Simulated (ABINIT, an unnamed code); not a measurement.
# Do two plane-wave codes agree on CdH2O2 (P-3m1)?, part 2 of 3

Aim: repeat a many-body step on CdH2O2 (P-3m1) in a second program.

ABINIT 10.8.3 and the unnamed code; PBEsol and many-body steps on it, plane waves. Known limits of the many-body steps: not at the basis limit; d shell near the gap, gap tends to lie low; no spin-orbit coupling; coarse k mesh.

So far. Step 3 (Screening, 3×3×2 mesh, 49 bands, screening to 114.3 eV): Local fields lower ε∞ by 5 %. On a Γ-centred mesh this coarse the value itself is usually too large, while a short band sum pulls it down. Step 4 (ABINIT, norm-conserving, Godby-Needs plasmon pole): The gap on the mesh goes from 1.70 eV to 3.37 eV, a correction of +1.67 eV.

## (6) ABINIT, norm-conserving, contour deformation

This step: G0W0 on PBEsol, plane waves, norm-conserving pseudopotentials.

Input file run.abi:

```
acell 3*1.0 Angstrom
rprim 
  3.515525964753 0.000000000011 0.000000000000
  -1.757762982386 3.044534793135 0.000000000000
  0.000000000000 0.000000000000 4.642979290000
ntypat 3
znucl 48 1 8
natom 5
typat 1 2 2 3 3
xred 
  0.000000000000 0.000000000000 0.000000000000
  0.666666666667 0.333333333333 0.550960720000
  0.333333333333 0.666666666667 0.449039280000
  0.666666666667 0.333333333333 0.759372000000
  0.333333333333 0.666666666667 0.240628000000
pp_dirpath "pseudos"
pseudos "Cd.upf, H.upf, O.upf"
ecut 47
ngkpt 3 3 2
nshiftk 1
shiftk 0 0 0
kptopt 1
chksymbreak 0
istwfk *1
occopt 1
irdwfk 1
optdriver 4
nband 49
gwcalctyp 2
ecutsigx 47
symsigma 1
nkptgw 2
kptgw 
  0.0000000000 0.0000000000 0.5000000000
  0.0000000000 0.0000000000 0.0000000000
bdgw 
  16 19
  16 19
ecuteps 4.2
irdscr 1
indata_prefix "in"
outdata_prefix "out"
tmpdata_prefix "tmp"
```

Run with:

```
$ OMP_NUM_THREADS=1 mpirun -n 4 abinit run.abi > log
```

Numbers of over 12 decimals in the logs are rounded to 6 here.

Output:

```text
.Version 10.8.3 of ABINIT. v10.8.2 released Aug 2026.

 Symmetries : space group P-3 m 1 (#164); Bravais hP (primitive hexag.)
[... echo of the input left out ...]
== DATASET  1 ==================================================================
-   mpi_nproc: 4, omp_nthreads: 1 (-1 if OMP is not activated)

--- !DatasetInfo
iteration_state: {dtset: 1, }
dimensions: {natom: 5, nkpt: 6, mband: 49, nsppol: 1, nspinor: 1, nspden: 1, mpw: 5160, }
cutoff_energies: {ecut:  47.0, pawecutdg:  -1.0, }
electrons: {nelect:   3.40000000E+01, charge:   0.00000000E+00, occopt:   1.00000000E+00, tsmear:   1.00000000E-02, }

 SIGMA: Calculation of the GW corrections

 Based on a program developped by R.W. Godby, V. Olevano, G. Onida, and L. Reining.
 Incorporated in ABINIT by V. Olevano, G.-M. Rignanese, and M. Torrent.
.Using double precision arithmetic ; gwpc =  8

[... cell and pseudopotentials left out ...]
--------------------------------------------------------------------------------

 ==== K-mesh for the wavefunctions ====
 Number of points in the irreducible wedge :     6
[... list of points left out ...]
 Together with 12 symmetry operations and time-reversal symmetry
 yields    18 points in the full Brillouin Zone.

 ==== Q-mesh for screening function ====
 Number of points in the irreducible wedge :     6
[... list of points left out ...]
 Together with 12 symmetry operations and time-reversal symmetry
 yields    18 points in the full Brillouin Zone.

 vcoul_init : cutoff-mode = AUXILIARY_FUNCTION
 q-points for optical limit:   1
     1)      0.000010    0.000020    0.000030
 setmesh: FFT mesh size selected  =    36x   36x   60
          total number of points  =        77760

 Number of electrons calculated from density =   34.0000; Expected =   34.0000
[...]
number of omega for Sigma on real axis              0
 max omega for Sigma on real axis  [eV]           0.00
 zcut for avoiding poles [eV]                     0.10

 EPSILON^-1 parameters (SCR file):
 dimension of the eps^-1 matrix on file            135
 dimension of the eps^-1 matrix used               135
 number of plane-waves for wavefunctions          5133
 number of bands                                    49
 number of q-points in IBZ                           6
 number of frequencies                              24
 number of real frequencies                         16
 number of imag frequencies                          8

 matrix elements of self-energy operator (all in [eV])

 Perturbative Calculation

--- !SelfEnergy_ee
iteration_state: {dtset: 1, }
kpoint     : [   0.000,    0.000,    0.500, ]
spin       : 1
KS_gap     :    4.351
QP_gap     :    6.004
Delta_QP_KS:    1.653
data: !SigmaeeData |
     Band     E0 <VxcDFT>   SigX SigC(E0)      Z dSigC/dE  Sig(E)    E-E0       E
       16   3.042 -21.600 -27.187   4.937   0.748  -0.337 -22.087  -0.487   2.555
       16   0.000   0.000   0.000   0.000   0.000   0.000   0.000   0.000   0.000
       17   3.042 -21.600 -27.187   4.937   0.748  -0.337 -22.087  -0.487   2.555
[...]
--- !SelfEnergy_ee
iteration_state: {dtset: 1, }
kpoint     : [   0.000,    0.000,    0.000, ]
spin       : 1
KS_gap     :    1.983
QP_gap     :    3.665
Delta_QP_KS:    1.682
data: !SigmaeeData |
     Band     E0 <VxcDFT>   SigX SigC(E0)      Z dSigC/dE  Sig(E)    E-E0       E
[...]
19   9.234  -9.581  -4.726  -3.379   0.818  -0.222  -8.373   1.208  10.443
       19   0.000   0.000   0.000  -0.001   0.000   0.000  -0.001  -0.001  -0.001

== END DATASET(S) ==============================================================
================================================================================

 -outvars: echo values of variables after computation  --------
           etotal      0.0000000000E+00
            nband          49
             nkpt           6
          spgroup         164
 [... the other variables as echoed above ...]

 Calculation completed.
```

This step gave:

```yaml
g0w0_gap_on_the_points_computed: 3.328 eV
starting_gap_on_the_mesh: 1.704 eV
k_of_the_valence_top: 0, 0, 0.5
k_of_the_conduction_bottom: 0, 0, 0
z_at_the_valence_top: 0.748
z_at_the_conduction_bottom: 0.813
least_direct_g0w0_gap_on_the_computed_points: 3.665 eV
```

Against G0W0 in ABINIT (3×3×2 mesh, 49 bands, screening to 114.3 eV, Godby-Needs plasmon pole), the gap moves by −0.044 eV.

## (7) the unnamed code, norm-conserving, Godby-Needs plasmon pole

This step: unnamed code; G0W0 on PBEsol, plane waves, norm-conserving pseudopotentials.

G0W0 replaces the xc potential by the self-energy, built once from these orbitals. Only a window of levels is corrected, while the sums run over the empty bands that the input names.

Input file input.yaml:

```yaml
crystal:
  lattice:
    - [3.5155259648, 0.0, 0.0]
    - [-1.7577629824, 3.0445347931, 0.0]
    - [0.0, 0.0, 4.64297929]
  atoms:
    - { symbol: Cd, position: [0.0, 0.0, 0.0] }
    - { symbol: H, position: [0.6666666667, 0.3333333333, 0.55096072] }
    - { symbol: H, position: [0.3333333333, 0.6666666667, 0.44903928] }
    - { symbol: O, position: [0.6666666667, 0.3333333333, 0.759372] }
    - { symbol: O, position: [0.3333333333, 0.6666666667, 0.240628] }
kpoints:
  mp_grid: { grid: [3, 3, 2] }
hamiltonian:
  xc: pbesol
  pseudopotentials: { kind: nc, accuracy: standard }
scf:
  occupations: { method: fixed }
gw:
  n_empty_bands: 32
  ecut_chi: 114.29
  qp_bands: [v2, c2]
  qp_kpoints: [[0.0, 0.0, 0.5], [0.0, 0.0, 0.0]]
  screening: { model: godby_needs }
  pair_densities: pseudo
  plasmon_pole_fit_frequency: 30.7145
basis:
  ecutwfc: 1278.94
```

Run with:

```
$ dft run input.yaml --threads 4 --pin off --max-ram 7372MiB --backend cpu --events-out ev --progress --plain --runs-dir out
```

Output:

```text
Warning: basis.ecutwfc = 1278.94 eV is below the records' recommended 1387.780699 eV, and the density's cutoff is lower with it unless basis.ecutrho_ratio is high enough to keep the records' density cutoff: compare with a run at a higher cutoff
Engine: dft, aarch64-unknown-linux-gnu
Pseudopotentials: kind: nc
Pseudopotential: Cd, nc, valence charge 20, recommended cutoff 1387.780699 eV (normal), Cd.nc.paw (PseudoDojo's, or run here from an input of PseudoDojo's; its table is named by hamiltonian.pseudopotentials.accuracy)
Pseudopotential: H, nc, valence charge 1, recommended cutoff 979.609905 eV (normal), H.nc.paw (PseudoDojo's, or run here from an input of PseudoDojo's; its table is named by hamiltonian.pseudopotentials.accuracy)
Pseudopotential: O, nc, valence charge 6, recommended cutoff 1142.878222 eV (normal), O.nc.paw (PseudoDojo's, or run here from an input of PseudoDojo's; its table is named by hamiltonian.pseudopotentials.accuracy)
Functional definition: PBEsol
  exchange = pbesol_x
  correlation = pbesol_c
Crystal: 5 atoms, lattice volume = 49.694 Å³
Basis set: ecut = 1278.94 eV, 5133 PW (Γ)
Bands: 22, of which v1, the nominal top of the filled ones, is band 17 counted from 1 (16 counted from 0)
Symmetry: 12 space group operations
Space group: P-3m1 (ITA 164), of the structure as read, at distance tolerance 3.7e-5 Å
k-points: 6 of 18
Non-local potential: Cd, projectors of the file, l = 0: 2, l = 1: 2, l = 2: 2
Non-local potential: H, projectors of the file, l = 0: 2, l = 1: 1
Non-local potential: O, projectors of the file, l = 0: 2, l = 1: 2, l = 2: 1
Initial density: superposition of atomic densities (chi_scale 0.1, normalization cell, long waves kept (reshape's long-wave potential 0.11 eV rms))
Initial wavefunctions: pseudopotential atomic-orbital guess
Functional: x = pbesol(κ = 0.804, μ = 0.123457), c = pbesol(β = 0.046)
SCF iter   1: F=—  HF=-5699.447318 eV  |F-HF|=—  |Δ(HF+E_count)|=         —  Δρ=1.25e-1  dr2=6.50e0  ethr=3.10e-3  ⟨swp⟩=6.0  Hψ=605  notcnv=0  defer=17
preconditioner: auto → Resta (q_TF=auto, 2.561 Å⁻¹)  ε∞=3.7  [insulator: Δε(μ)=1.813 eV  Ē_g=16.385 eV  n_scr=20 (ndim 8)  ℏωp=26.9 eV  f_vac=0.013  ε∞_Penn≈3.7]
SCF iter   2: F=—  HF=-5697.274008 eV  |F-HF|=—  |Δ(HF+E_count)|=    2.17e0  Δρ=4.12e-2  dr2=8.93e-1  ethr=3.10e-3  ⟨swp⟩=3.0  Hψ=311  notcnv=0  defer=17
SCF iter   3: F=—  HF=-5696.986118 eV  |F-HF|=—  |Δ(HF+E_count)|=   2.88e-1  Δρ=1.67e-2  dr2=1.05e-1  ethr=2.63e-3  ⟨swp⟩=2.5  Hψ=204  notcnv=0  defer=17
SCF iter   4: F=—  HF=-5696.967516 eV  |F-HF|=—  |Δ(HF+E_count)|=   1.86e-2  Δρ=7.12e-3  dr2=2.05e-2  ethr=3.09e-4  ⟨swp⟩=3.2  Hψ=281  notcnv=0  defer=17
SCF iter   5: F=—  HF=-5696.963675 eV  |F-HF|=—  |Δ(HF+E_count)|=   3.84e-3  Δρ=2.19e-3  dr2=9.32e-4  ethr=6.02e-5  ⟨swp⟩=2.2  Hψ=233  notcnv=0  defer=17
SCF iter   6: F=—  HF=-5696.964876 eV  |F-HF|=—  |Δ(HF+E_count)|=   1.20e-3  Δρ=4.69e-4  dr2=2.87e-5  ethr=2.74e-6  ⟨swp⟩=2.8  Hψ=219  notcnv=0  defer=17
SCF iter   7: F=—  HF=-5696.964901 eV  |F-HF|=—  |Δ(HF+E_count)|=   2.50e-5  Δρ=7.15e-5  dr2=2.23e-6  ethr=8.44e-8  ⟨swp⟩=2.0  Hψ=226  notcnv=0  defer=17
SCF iter   8: F=—  HF=-5696.964906 eV  |F-HF|=—  |Δ(HF+E_count)|=   5.66e-6  Δρ=1.53e-5  dr2=1.40e-7  ethr=6.57e-9  ⟨swp⟩=2.0  Hψ=200  notcnv=0  defer=17
SCF iter   9: F=-5696.964906 eV  HF=-5696.964906 eV  |F-HF|=5.55e-9  |Δ(HF+E_count)|=   2.59e-7  Δρ=4.68e-6  dr2=6.30e-9  ethr=2.94e-10  ⟨swp⟩=11.2  Hψ=664  notcnv=0
SCF 1 converged in 9 iterations: F = -5696.964906 eV  dr2 = 6.30e-9
NSCF: frozen V_eff on 6 k-points
G₀W₀ screening: q 1/6
[... further progress lines ...]
NSCF: frozen V_eff on 1 k-points
NSCF: frozen V_eff on 1 k-points
SCF converged after 9 iterations
Free energy (F): -5696.964906 eV
Harris-Foulkes:  -5696.964906 eV  (|F-HF|=5.55e-9)
Internal energy: -5696.964906 eV  (E = F + TS)
E sigma→0 (E₀):  -5696.964906 eV
Fermi energy:    6.022544 eV
--- Per-component energies (eV) ---
  E_band       = -521.169320
  E_kinetic    = 2310.246785
  E_local      = -5836.456279  (includes V_loc(G=0)·N_el)
  E_nonlocal   = -39.556978
  E_hartree    = 1947.630359
  E_xc         = -898.756190
  E_vxc        = -850.662083  (∫ρ·V_xc dr)
  E_ewald      = -3180.072603
  E_smearing   = -0.000000  (= −TS)
  E_closure    = -0.000000  (closes the sum)
  Σ components = -5696.964906   (vs F -5696.964906, Δ=0.00e0)
--- Band table (eV; the first three rows and the last of 6) ---
  k-point 0: bands = [... 13 lower, 5.0289, 5.0289, 5.7427, 5.7427, 7.7132, 12.1986, 16.0447, 18.8719, ... 1 higher]
  k-point 1: bands = [... 13 lower, 4.7861, 4.7861, 6.0225, 6.0225, 10.3623, 10.3690, 17.1059, 17.3049, ... 1 higher]
  k-point 2: bands = [... 13 lower, 3.0858, 4.1757, 4.4403, 6.0160, 10.8698, 13.9209, 14.5534, 16.2669, ... 1 higher]
  k-point 5: bands = [... 13 lower, 2.8907, 3.6366, 5.1701, 5.1701, 13.1386, 14.1854, 14.7923, 14.7923, ... 1 higher]
--- G₀W₀: ω_p = 30.7145 eV, 18 q-points, 32 empty bands' worth ---
  eigenvalues of the whole cell's RPA ε∞ on this k-mesh (on a slab, of 1 + 4πα/V) = 2.8545, 4.6940, 4.6940; static W/v taken at q = 0 is 0.248424
  GN-PPA: 97186/339577 pairs with Re ω̃² < 0 across q-mesh
  bands read: the sum over 49 bands ends inside a degenerate multiplet in 2 slots, whose members it reads at an even weight; the widest, k=1: bands 49 to 50 (counted from 1) at 1/2 each
    ik  band        ε_KS         Σx   Σc(E_QP)       V_xc       Z   E_QP_lin       E_QP  E_QP is
     0    16      5.7427   -27.1866     5.2805   -21.2117  0.7880     5.0448     5.0483  root
     0    17      5.7427   -27.1866     5.2805   -21.2117  0.7880     5.0448     5.0483  root
     0    18      7.7132    -7.8973    -3.2799   -12.2395  0.8417     8.7804     8.7754  root
     0    19     12.1986    -4.7333    -3.7376    -9.5877  0.8510    13.3224    13.3155  root
     1    16      6.0225   -27.4760     5.2667   -21.5824  0.7863     5.3933     5.3956  root
     1    17      6.0225   -27.4760     5.2667   -21.5824  0.7863     5.3933     5.3956  root
     1    18     10.3623    -6.2189    -3.5971   -10.8967  0.8437    11.4491    11.4430  root
     1    19     10.3690   -10.1668    -3.4169   -15.1838  0.8296    11.9814    11.9690  root
```

Wall time 2.5 s (4 threads); peak memory 0.38 GiB; 7.9 s of CPU time.

The column dr2 measures how far the density is from self-consistency, as an energy; F and HF (Harris–Foulkes) agree once it is small.

This step gave:

* G0W0 gap on the points computed: 3.380 eV
* starting gap on the mesh: 1.691 eV
* Z at the valence top: 0.7863
* Z at the conduction bottom: 0.8417
* k of the valence top: 0, 0, -0.5
* k of the conduction bottom: 0, 0, 0
* gap by the linearised equation: 3.387 eV

Against G0W0 in ABINIT (3×3×2 mesh, 49 bands, screening to 114.3 eV, Godby-Needs plasmon pole), the gap moves by +0.008 eV.

(Part 2 of 3 ends here.)

[Paths, hosts, dates, memory and timing lines, banners, echoed tables and standing remarks are left out of the program output.]

[Logs are printed without paths, hosts, clocks, repeated set-up lines and the standing remarks that a program may print on its own settings, such as how far it seeks lower states.]

[Runs of the session that timed out or met a known fault of the program may be left out.]

[Hosts, paths, dates, database ids (printed as entryN), source tags and the programs' standing remarks are cut or masked in the printed files.]

[G0W0 gaps are taken among the corrected bands and points alone; a level outside them can change the order at an edge.]

[Where the unnamed code stands beside ABINIT at settings called matched, ABINIT's density can come from a denser mesh and the files from another edition; pairs whose starting gaps differed by over 0.03 eV were left out, so agreement reads better than it is.]
